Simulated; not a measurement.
# V_Cs in CsCaF3 (Pm-3m), charge 0

Wanted: the geometry of V_Cs at charge 0 in CsCaF3 (Pm-3m), and the states that it brings. We take a cell of 60 host atoms with 1 Cs taken out.

Main program and level: unnamed code; plane-wave PAW DFT, PBEsol; relaxation and single points of a defect supercell.

**1. Starting point**

The cell holds 59 atoms: 11 Cs, 12 Ca and 36 F. Its edges and angles: a = 10.048 Å, b = 12.710 Å, c = 8.987 Å, α = 90.0°, β = 90.0°, γ = 108.4°. It derives from CsCaF3 (space group Pm-3m). Nearest the centre at fractional (0.667, 0.667, 0.500): F42 at 3.18 Å, F56 at 3.18 Å, F57 at 3.18 Å, F30 at 3.18 Å, F53 at 3.18 Å, F39 at 3.18 Å, F38 at 3.18 Å, F52 at 3.18 Å.

Structure file:

```xyz
59
Lattice="8.9875 4.4937 0.0000 -8.9875 8.9875 0.0000 0.0000 0.0000 8.9875" Properties=species:S:1:pos:R:3 pbc="T T T"
Cs    0.0000    0.0000    0.0000
Cs    0.0000    4.4937    0.0000
Cs    4.4937    4.4937    0.0000
Ca   -2.2469    2.2469    2.2469
Ca    2.2469    2.2469    2.2469
Ca    2.2469    6.7406    2.2469
F     0.0000    2.2469    2.2469
F     4.4937    2.2469    2.2469
F     4.4937    6.7406    2.2469
F    -2.2469    4.4937    2.2469
F     2.2469    4.4937    2.2469
F     6.7406    4.4937    2.2469
F    -2.2469    2.2469    0.0000
F     2.2469    2.2469    0.0000
F     2.2469    6.7406    0.0000
Cs    0.0000    0.0000    4.4937
Cs    0.0000    4.4937    4.4937
Cs    4.4937    4.4937    4.4937
Ca   -2.2469    2.2469    6.7406
Ca    2.2469    2.2469    6.7406
Ca    2.2469    6.7406    6.7406
F     0.0000    2.2469    6.7406
F     4.4937    2.2469    6.7406
F     4.4937    6.7406    6.7406
F    -2.2469    4.4937    6.7406
F     2.2469    4.4937    6.7406
F     6.7406    4.4937    6.7406
F    -2.2469    2.2469    4.4937
F     2.2469    2.2469    4.4937
F     2.2469    6.7406    4.4937
Cs   -4.4937    4.4937    0.0000
Cs   -4.4937    8.9875    0.0000
Cs    0.0000    8.9875    0.0000
Ca   -6.7406    6.7406    2.2469
Ca   -2.2469    6.7406    2.2469
Ca   -2.2469   11.2343    2.2469
F    -4.4937    6.7406    2.2469
F     0.0000    6.7406    2.2469
F     0.0000   11.2343    2.2469
F    -6.7406    8.9875    2.2469
F    -2.2469    8.9875    2.2469
F     2.2469    8.9875    2.2469
F    -6.7406    6.7406    0.0000
F    -2.2469    6.7406    0.0000
F    -2.2469   11.2343    0.0000
Cs   -4.4937    4.4937    4.4937
Cs   -4.4937    8.9875    4.4937
Ca   -6.7406    6.7406    6.7406
Ca   -2.2469    6.7406    6.7406
Ca   -2.2469   11.2343    6.7406
F    -4.4937    6.7406    6.7406
F     0.0000    6.7406    6.7406
F     0.0000   11.2343    6.7406
F    -6.7406    8.9875    6.7406
F    -2.2469    8.9875    6.7406
F     2.2469    8.9875    6.7406
F    -6.7406    6.7406    4.4937
F    -2.2469    6.7406    4.4937
F    -2.2469   11.2343    4.4937
```

The host's dielectric constants go in as inputs: 2.41 for the electrons alone, 9.75 with the ions, from a response run on this crystal (DFPT, PBEsol) at that run's own cell.

The cell's shortest repeat is 9.0 Å.

Spin is on, and the cell's moment is fixed at 1 μB.

**2. Relaxing the atoms, PBEsol**

Random displacements of about 0.05 Å break the site symmetry at the start, so that the relaxation can reach a distorted minimum if there is one. Forces are taken at one point at (¼, ¼, ¼). The electron count is odd, so at least one spin is unpaired; this run locks the moment at 1 μB.

File q0_M1.relax/input.yaml:

```yaml
crystal:
  lattice:
    - [8.98746522, 4.49373261, 0.0]
    - [-4.49373261, 4.49373261, 0.0]
    - [0.0, 0.0, 4.49373261]
  atoms:
    - { symbol: Cs, position: [0.0, 0.0, 0.0] }
    - { symbol: Cs, position: [0.33333333, 0.66666667, 0.0] }
    - { symbol: Cs, position: [0.66666667, 0.33333333, 0.0] }
    - { symbol: Ca, position: [0.0, 0.5, 0.5] }
    - { symbol: Ca, position: [0.33333333, 0.16666667, 0.5] }
    - { symbol: Ca, position: [0.66666667, 0.83333333, 0.5] }
    - { symbol: F, position: [0.16666667, 0.33333333, 0.5] }
    - { symbol: F, position: [0.5, 0.0, 0.5] }
    - { symbol: F, position: [0.83333333, 0.66666667, 0.5] }
    - { symbol: F, position: [0.16666667, 0.83333333, 0.5] }
    - { symbol: F, position: [0.5, 0.5, 0.5] }
    - { symbol: F, position: [0.83333333, 0.16666667, 0.5] }
    - { symbol: F, position: [0.0, 0.5, 0.0] }
    - { symbol: F, position: [0.33333333, 0.16666667, 0.0] }
    - { symbol: F, position: [0.66666667, 0.83333333, 0.0] }
  supercell: [1, 2, 2]
  defects: [{ vacancy: 47 }]
basis:
  ecutwfc: 420
  xc_grid: 2
hamiltonian:
  xc: pbesol
kpoints:
  mp_grid: { grid: [1, 1, 1], shift: [0.25, 0.25, 0.25] }
magnetization:
  spin_polarized: true
  initial_magnetization: 1
  spin_locking: { lock_magnetization: hard }
scf:
  occupations: { method: fixed }
  max_iter: 100
output:
  forces: true
  charged_corrections: { epsilon: 2.41, static_epsilon: 9.75 }
relax:
  f_tol: 0.02
  max_steps: 80
  random_displacement: { amplitude: 0.05, seed: 9968 }
checkpoint:
  write: "../q0_M1.relax.run"
  compress: false
  write_wavefunctions: true
  write_every: 100000
```

Command:

```console
$ dft run input.yaml --threads 4 --pin off --max-ram 7536MiB --backend cpu --events-out ev --progress --plain --runs-dir out
```

Numbers of over 12 decimals in the logs are rounded to 6 here.

The log of the run:

```text
[... repeated set-up lines and file paths are left out, and long positions are rounded to six places ...]
Engine: dft, x86_64-unknown-linux-gnu
Pseudopotentials: kind: paw
Pseudopotential: Cs, paw, valence charge 9, recommended cutoff 420 eV (normal), Cs.paw
Pseudopotential: Ca, paw, valence charge 10, recommended cutoff 420 eV (normal), Ca.paw
Pseudopotential: F, paw, valence charge 7, recommended cutoff 420 eV (normal), F.paw
Functional definition: PBEsol
  exchange = pbesol_x
  correlation = pbesol_c
Crystal: 59 atoms, lattice volume = 1088.937 Å³
Basis set: ecut = 420 eV, 21293 PW (Γ), exchange–correlation on 144×180×128 points (8 copies of the dense FFT grid, shifted against one another)
Bands: 295, of which v1, the nominal top of the filled ones, is band 236 counted from 1 (235 counted from 0)
Symmetry: 1 space group operations
k-points: 1
Non-local potential: Cs, projectors of the file, l = 0: 3, l = 1: 2, l = 2: 2, l = 3: 2
Non-local potential: Ca, projectors of the file, l = 0: 3, l = 1: 2, l = 2: 2
Non-local potential: F, projectors of the file, l = 0: 2, l = 1: 2, l = 2: 1
PAW form: soft (Blöchl's): semilocal exchange-correlation on the pseudo side does not see the compensation charge
PAW frozen core: Cs, regenerated for the run's functional, and the local potential with it (the file was generated under x = pbe(κ = 0.804, μ = 0.219515), c = pbe(β = 0.066725))
PAW frozen core: Ca, regenerated for the run's functional, and the local potential with it (the file was generated under x = pbe(κ = 0.804, μ = 0.219515), c = pbe(β = 0.066725))
PAW frozen core: F, regenerated for the run's functional, and the local potential with it (the file was generated under x = pbe(κ = 0.804, μ = 0.219515), c = pbe(β = 0.066725))
PAW one-centre angular grid: Cs, 194 points (default); XC on 64 Gauss nodes
PAW one-centre angular grid: Ca, 110 points (default); XC on 64 Gauss nodes
PAW one-centre angular grid: F, 110 points (default); XC on 64 Gauss nodes
Initial density: superposition of atomic densities (chi_scale 0.1, normalization cell, long waves kept (reshape's long-wave potential 0.53 eV rms))
Starting moments: Σ|m| = 1 μB on 59 of 59 sites
Initial wavefunctions: pseudopotential atomic-orbital guess
Functional: x = pbesol(κ = 0.804, μ = 0.123457), c = pbesol(β = 0.046)
SCF iter   1: F=—  HF=-111967.992196 eV  |F-HF|=—  |Δ(HF+E_count)|=         —  Δρ=9.37e-2 (↑9.13e-2 ↓9.37e-2)  dr2=3.50e2  dr2_m=3.41e-1  M=1.000 μB ∫|m|=1.087 μB  β_m=0.30  ethr=3.10e-3  ⟨swp⟩=17.0  Hψ=4605  notcnv=0  defer=112
preconditioner: auto → Resta (q_TF=auto, 2.373 Å⁻¹)  ε∞=4.0  [insulator: Δε(μ)=0.062 eV  Ē_g=12.119 eV  n_scr=240 (ndim 8)  ℏωp=21.1 eV  f_vac=0.020  ε∞_Penn≈4.0]
spin=Collinear: Resta preconditioning applied to the charge; magnetization (m = ρ↑ − ρ↓) channel mixes plain (no charge-response kernel on spin).
[...]
SCF iter   8: F=—  HF=-111885.796206 eV  |F-HF|=—  |Δ(HF+E_count)|=   5.20e-2  Δρ=1.67e-2 (↑3.14e-3 ↓1.67e-2)  dr2=3.68e0  dr2_m=6.09e-1  M=1.000 μB ∫|m|=1.156 μB  β_m=0.38  ethr=6.20e-4  ⟨swp⟩=3.0  Hψ=780  notcnv=0  defer=115
SCF iter   9: F=—  HF=-111885.683945 eV  |F-HF|=—  |Δ(HF+E_count)|=   1.12e-1  Δρ=1.73e-2 (↑1.92e-3 ↓1.73e-2)  dr2=3.71e0  dr2_m=7.12e-1  M=1.000 μB ∫|m|=1.151 μB  β_m=0.33  ethr=6.20e-4  ⟨swp⟩=2.5  Hψ=673  notcnv=0  defer=114
SCF iter  10: F=—  HF=-111885.703948 eV  |F-HF|=—  |Δ(HF+E_count)|=   2.00e-2  Δρ=1.33e-2 (↑1.76e-3 ↓1.33e-2)  dr2=2.34e0  dr2_m=3.83e-1  M=1.000 μB ∫|m|=1.155 μB  β_m=0.31  ethr=6.20e-4  ⟨swp⟩=2.0  Hψ=558  notcnv=0  defer=115
[...]
SCF iter  91: F=-111885.460255 eV  HF=-111885.593893 eV  |F-HF|=1.34e-1  |Δ(HF+E_count)|=   1.21e-5  Δρ=5.06e-3 (↑1.58e-5 ↓5.06e-3)  dr2=1.80e-1  dr2_m=6.39e-2  M=1.000 μB ∫|m|=1.091 μB  β_m=0.00  ethr=4.61e-6  ⟨swp⟩=1.0  Hψ=482  notcnv=0  defer=108
SCF iter  92: F=-111885.450235 eV  HF=-111885.594033 eV  |F-HF|=1.44e-1  |Δ(HF+E_count)|=   1.40e-4  Δρ=5.28e-3 (↑1.47e-5 ↓5.28e-3)  dr2=1.94e-1  dr2_m=6.94e-2  M=1.000 μB ∫|m|=1.095 μB  β_m=0.00  ethr=4.61e-6  ⟨swp⟩=1.0  Hψ=482  notcnv=0  defer=108
SCF iter  93: F=-111885.512100 eV  HF=-111885.593956 eV  |F-HF|=8.19e-2  |Δ(HF+E_count)|=   7.78e-5  Δρ=3.94e-3 (↑2.20e-5 ↓3.94e-3)  dr2=1.10e-1  dr2_m=3.86e-2  M=1.000 μB ∫|m|=1.092 μB  β_m=0.00  ethr=4.61e-6  ⟨swp⟩=1.0  Hψ=482  notcnv=0  defer=108
SCF iter  94: F=-111885.537453 eV  HF=-111885.593890 eV  |F-HF|=5.64e-2  |Δ(HF+E_count)|=   6.54e-5  Δρ=3.21e-3 (↑2.01e-5 ↓3.21e-3)  dr2=7.50e-2  dr2_m=2.57e-2  M=1.000 μB ∫|m|=1.094 μB  β_m=0.00  ethr=4.61e-6  ⟨swp⟩=1.0  Hψ=482  notcnv=0  defer=108
SCF iter  95: F=-111885.545753 eV  HF=-111885.593846 eV  |F-HF|=4.81e-2  |Δ(HF+E_count)|=   4.37e-5  Δρ=2.94e-3 (↑1.69e-5 ↓2.94e-3)  dr2=6.36e-2  dr2_m=2.15e-2  M=1.000 μB ∫|m|=1.092 μB  β_m=0.00  ethr=4.61e-6  ⟨swp⟩=1.0  Hψ=482  notcnv=0  defer=108
SCF iter  96: F=-111885.519129 eV  HF=-111885.593834 eV  |F-HF|=7.47e-2  |Δ(HF+E_count)|=   1.27e-5  Δρ=3.75e-3 (↑1.60e-5 ↓3.75e-3)  dr2=1.00e-1  dr2_m=3.50e-2  M=1.000 μB ∫|m|=1.091 μB  β_m=0.00  ethr=4.61e-6  ⟨swp⟩=1.0  Hψ=482  notcnv=0  defer=108
SCF iter  97: F=-111885.575343 eV  HF=-111885.593858 eV  |F-HF|=1.85e-2  |Δ(HF+E_count)|=   2.43e-5  Δρ=1.85e-3 (↑1.75e-5 ↓1.85e-3)  dr2=2.47e-2  dr2_m=8.46e-3  M=1.000 μB ∫|m|=1.086 μB  β_m=0.00  ethr=4.61e-6  ⟨swp⟩=1.0  Hψ=482  notcnv=0  defer=108
SCF iter  98: F=-111885.547763 eV  HF=-111885.593845 eV  |F-HF|=4.61e-2  |Δ(HF+E_count)|=   1.35e-5  Δρ=2.91e-3 (↑1.74e-5 ↓2.91e-3)  dr2=6.13e-2  dr2_m=2.11e-2  M=1.000 μB ∫|m|=1.092 μB  β_m=0.00  ethr=4.61e-6  ⟨swp⟩=1.0  Hψ=1080  notcnv=0  recentre
SCF iter  99: F=-111885.487367 eV  HF=-111885.594135 eV  |F-HF|=1.07e-1  |Δ(HF+E_count)|=   2.90e-4  Δρ=4.49e-3 (↑2.13e-5 ↓4.49e-3)  dr2=1.43e-1  dr2_m=5.02e-2  M=1.000 μB ∫|m|=1.092 μB  β_m=0.00  ethr=4.61e-6  ⟨swp⟩=1.0  Hψ=1081  notcnv=0  recentre
SCF iter 100: F=-111885.494254 eV  HF=-111885.593917 eV  |F-HF|=9.97e-2  |Δ(HF+E_count)|=   2.18e-4  Δρ=4.35e-3 (↑1.49e-5 ↓4.35e-3)  dr2=1.34e-1  dr2_m=4.73e-2  M=1.000 μB ∫|m|=1.092 μB  β_m=0.00  ethr=4.61e-6  ⟨swp⟩=1.0  Hψ=1080  notcnv=0  recentre
Error: did not converge after 100 iterations: dr2 = 1.34e-1 (threshold 1.00e-5), under the density mixer `msr1`, which `scf.mixing.algorithm: auto` chose by the deck's other keys (a typed `msr1` with `scf.mixing.negative_modes: turned` turns such directions [...]
```

Elapsed: 1.7 min, on 4 threads of Intel Xeon 6975P-C (Granite Rapids), shared host; peak memory 3 GiB.

Residual by cycle:

cycle, log10 residual and a bar from the least value:
```
        1        2.5 ##############################
       10        0.4 ##############
       19       -0.3 #########
       28       -0.7 ######
       37       -0.9 #####
       46       -0.7 #######
       55       -1.5 #
       64       -1.6 
       73       -0.7 ######
       82       -0.7 #######
       91       -0.7 ######
      100       -0.9 #####
```

No converged result was reached; the numbers in the log don't describe the system.

After 100 cycles the residual stands at 0.13, against 0.23 at cycle 51 and a least value of 0.022. The cap of 100 cycles in the input ended the loop.

The program's message: “Error: did not converge after 100 iterations: dr2 = 1.34e-1 (threshold 1.00e-5), under the density mixer `msr1`, which `scf.mixing.algorithm: auto` chose by the deck's other keys (a typed `msr1` with …”

**3. Relaxing the atoms**

Each atom starts 0.05 Å or so off its site in a random direction: a symmetric start keeps its symmetry, and would miss off-centre moves and Jahn–Teller distortions. Forces are taken at one point at (¼, ¼, ¼). The electron count is odd, so at least one spin is unpaired; this run locks the moment at 1 μB.

Run again with a Fermi–Dirac width of 0.01 eV in place of fixed occupations.

q0_M1.relax_smeared/input.yaml, as its differences from q0_M1.relax/input.yaml of step 2:

```diff
@@ -35,3 +35,3 @@
 scf:
-  occupations: { method: fixed }
+  occupations: { method: fermi_dirac, width: 0.01 }
   max_iter: 100
@@ -45,3 +45,3 @@
 checkpoint:
-  write: "../q0_M1.relax.run"
+  write: "../q0_M1.relax_smeared.run"
   compress: false
```

The log of the run:

```text
[...]
Crystal: 59 atoms, lattice volume = 1088.937 Å³
Basis set: ecut = 420 eV, 21293 PW (Γ), exchange–correlation on 144×180×128 points (8 copies of the dense FFT grid, shifted against one another)
Bands: 295, of which v1, the nominal top of the filled ones, is band 236 counted from 1 (235 counted from 0)
Symmetry: 1 space group operations
k-points: 1
[...]
Starting moments: Σ|m| = 1 μB on 59 of 59 sites
[...]
SCF iter   1: F=—  HF=-111967.989297 eV  |F-HF|=—  |Δ(HF+E_count)|=         —  Δρ=9.37e-2 (↑9.13e-2 ↓9.37e-2)  dr2=3.50e2  dr2_m=3.23e-1  M=1.000 μB ∫|m|=1.087 μB  β_m=0.30  ethr=3.10e-3  ⟨swp⟩=10.0  Hψ=3316  notcnv=0  defer=54
[...]
SCF iter  40: F=-111885.610197 eV  HF=-111885.610197 eV  |F-HF|=7.79e-8  |Δ(HF+E_count)|=   3.85e-8  Δρ=2.56e-6 (↑5.67e-7 ↓2.56e-6)  dr2=1.04e-7  dr2_m=1.45e-8  M=1.000 μB ∫|m|=1.070 μB  ethr=1.60e-10  ⟨swp⟩=1.5  Hψ=599  notcnv=0
SCF 1 converged in 40 iterations: F = -111885.610197 eV  dr2 = 1.04e-7
[...]
relax step   1: F+E_penalty+E_count = -111885.61019667 eV  Δ(F+E_penalty+E_count) = +0.000e0 eV  max|allowed force component| = 8.552e-1 eV/Å  Δτ_max = 0.0000 Å  (40 SCF iters, dr2 threshold 1.00e-5 eV, accepted)
[... the SCF cycles and remarks between the steps are left out from here to the last step ...]
relax step   2: F+E_penalty+E_count = -111886.12427569 eV  Δ(F+E_penalty+E_count) = -5.141e-1 eV  max|allowed force component| = 3.236e-1 eV/Å  Δτ_max = 0.1943 Å  (24 SCF iters, dr2 threshold 4.57e-5 eV, accepted)
relax step   3: F+E_penalty+E_count = -111886.25270964 eV  Δ(F+E_penalty+E_count) = -1.284e-1 eV  max|allowed force component| = 3.620e-2 eV/Å  Δτ_max = 0.1034 Å  (29 SCF iters, dr2 threshold 6.54e-6 eV, accepted)
SCF iter   1: F=—  HF=-111886.256674 eV  |F-HF|=—  |Δ(HF+E_count)|=         —  Δρ=1.43e-3 (↑5.04e-4 ↓1.43e-3)  dr2=3.77e-2  dr2_m=4.30e-3  M=1.000 μB ∫|m|=1.078 μB  β_m=0.30  ethr=8.25e-5  ⟨swp⟩=5.0  Hψ=1389  notcnv=0  defer=107
[...]
SCF iter  20: F=-111886.254589 eV  HF=-111886.254589 eV  |F-HF|=2.01e-9  |Δ(HF+E_count)|=  5.82e-11  Δρ=3.99e-7 (↑2.21e-7 ↓3.99e-7)  dr2=3.35e-9  dr2_m=3.15e-10  M=1.000 μB ∫|m|=1.075 μB  ethr=5.45e-12  ⟨swp⟩=1.0  Hψ=1081  notcnv=0
SCF 4 converged in 20 iterations: F = -111886.254589 eV  dr2 = 3.35e-9
relax step   4: F+E_penalty+E_count = -111886.25458901 eV  Δ(F+E_penalty+E_count) = -1.879e-3 eV  max|allowed force component| = 7.042e-3 eV/Å  Δτ_max = 0.0127 Å  (20 SCF iters, accepted)
NSCF: frozen V_eff on 1 k-points
the band table was solved once a step of the walk had ended and its energy, with any forces and stress, was formed, with the checks that follow a solve (2433 applications of the Hamiltonian). They found nothing against the state; [...]
SCF converged after 20 iterations
Stability checked in part: among states of this total moment the steps that led to this state did not find it unstable. No probe was made; neither looks for a lower state of another moment (fixed_total_moment; see scf.lower_state_search)
Magnetization: 1.0000 μB (236.0000 up, 235.0000 down)
Absolute magnetization: 1.0753 μB (∫|ρ↑−ρ↓|, with the PAW one-centre terms)
[...]
Per-site moments (μB) at R_I (Å): [(0.000563928, 1.257012), (0.000550868, 1.256531), (-2.8761822446802526e-6, 1.299742), [... 56 left out ...]
Free energy (F): -111886.254589 eV
[...]
Internal energy: -111886.231534 eV  (E = F + TS)
E sigma→0 (E₀):  -111886.243062 eV
Entropy (-TS):   -0.023055 eV (-0.391 meV/atom)
Fermi energy:    2.225793 (↑ 6.064574, ↓ 2.225793) eV
[...]
--- Forces (eV/Å), atoms counted from 1 ---
  atom   1  Cs    -0.00058012    -0.00083786    -0.00062174
  atom   2  Cs     0.00026627     0.00031238    -0.00025888
  [... 27 atoms left out ...]
  atom  30  F     -0.00031519    -0.00106615     0.00039598
  [... 7 atoms left out ...]
  atom  38  F     -0.00154227    -0.00076221    -0.00007834
  atom  39  F     -0.00099084    -0.00044844    -0.00088758
  [... 2 atoms left out ...]
  atom  42  F      0.00060042     0.00106834     0.00061183
  [... 9 atoms left out ...]
  atom  52  F     -0.00056995    -0.00050432     0.00043630
  atom  53  F      0.00091706     0.00063666     0.00080575
  [... 1 atom left out ...]
  atom  55  F     -0.00041820    -0.00261482     0.00093169
  atom  56  F     -0.00007046     0.00118027     0.00039646
  atom  57  F      0.00199837     0.00028346    -0.00007923
  [... 1 atom left out ...]
  atom  59  F      0.00027339     0.00112050    -0.00094279
  max |Σ_I F_I| component: 2.57e-5 eV/Å
--- Band table (eV) ---
[...]
--- Relaxed structure (4 steps of the walk, 4 accepted, 0 SCFs on fresh bases) ---
  F+E_penalty+E_count = -111886.25458901 eV   max|allowed force component| = 7.042e-3 eV/Å
  atoms:
    - { symbol: Cs, position: [0.000177, 0.000511, -0.000583] }
    - { symbol: Cs, position: [0.332489, 0.332697, -0.000532] }
    [... 27 atoms left out ...]
    - { symbol: F, position: [0.665233, 0.406712, 0.499393] }
    [... 7 atoms left out ...]
    - { symbol: F, position: [0.492389, 0.492943, 0.238592] }
    - { symbol: F, position: [0.840173, 0.840205, 0.238613] }
    [... 2 atoms left out ...]
    - { symbol: F, position: [0.839377, 0.579970, 0.237952] }
    [... 9 atoms left out ...]
    - { symbol: F, position: [0.492506, 0.493068, 0.760305] }
    - { symbol: F, position: [0.840246, 0.840253, 0.760116] }
    [... 1 atom left out ...]
    - { symbol: F, position: [0.493202, 0.753266, 0.760625] }
    - { symbol: F, position: [0.839385, 0.580046, 0.760215] }
    - { symbol: F, position: [0.013999, 0.753161, 0.499299] }
    [... 1 atom left out ...]
    - { symbol: F, position: [0.667325, 0.926525, 0.499385] }
```

Wall time 2.7 min (4 threads); peak memory 3.5 GiB.

The steps of the relaxation:

```
step  energy less that of the first step (eV)  largest force component (eV/Å)
   1                                   0.0000                          0.8552
   2                                  -0.5141                          0.3236
   3                                  -0.6425                          0.0362
   4                                  -0.6444                          0.0070
```

The atoms that moved most (Å, from the sites as typed, ahead of the random displacement, the mean shift of all atoms taken out):

```
atom      dx      dy      dz  length
 F58  -0.101  -0.095   0.001   0.138
 F57   0.100   0.094  -0.001   0.137
 F38  -0.002  -0.095  -0.097   0.136
 F39   0.002   0.095  -0.097   0.136
 F52  -0.002  -0.094   0.098   0.136
 F53   0.003   0.095   0.096   0.135
 F42   0.087  -0.001  -0.103   0.135
 F55  -0.088   0.001   0.101   0.134
```

The largest force component ends at 0.0070 eV/Å, within the tolerance of 0.02 eV/Å. The energy fell by 0.64 eV, counted from the randomly displaced start.

The atoms nearest to the centre after the run:

```
atom  distance (Å)
 F30         3.300
 F59         3.301
 F56         3.302
 F53         3.308
 F55         3.309
 F52         3.311
 F57         3.311
 F41         3.312
 F42         3.314
 F39         3.315
 F38         3.319
 F58         3.319
```

(Part 1 of 2 ends here.)

[Logs are printed without paths, hosts, clocks, repeated set-up lines and the standing remarks that a program may print on its own settings, such as how far it seeks lower states.]

[Hosts, paths, dates, database ids (printed as entryN), source tags and the programs' standing remarks are cut or masked in the printed files.]

[A defect's name tells the site on which it was built; relaxed atoms can leave that site.]

[For some hosts the program warned that the k-mesh of the response run may be too coarse for force constants and the static dielectric constant; such warnings are not shown here.]
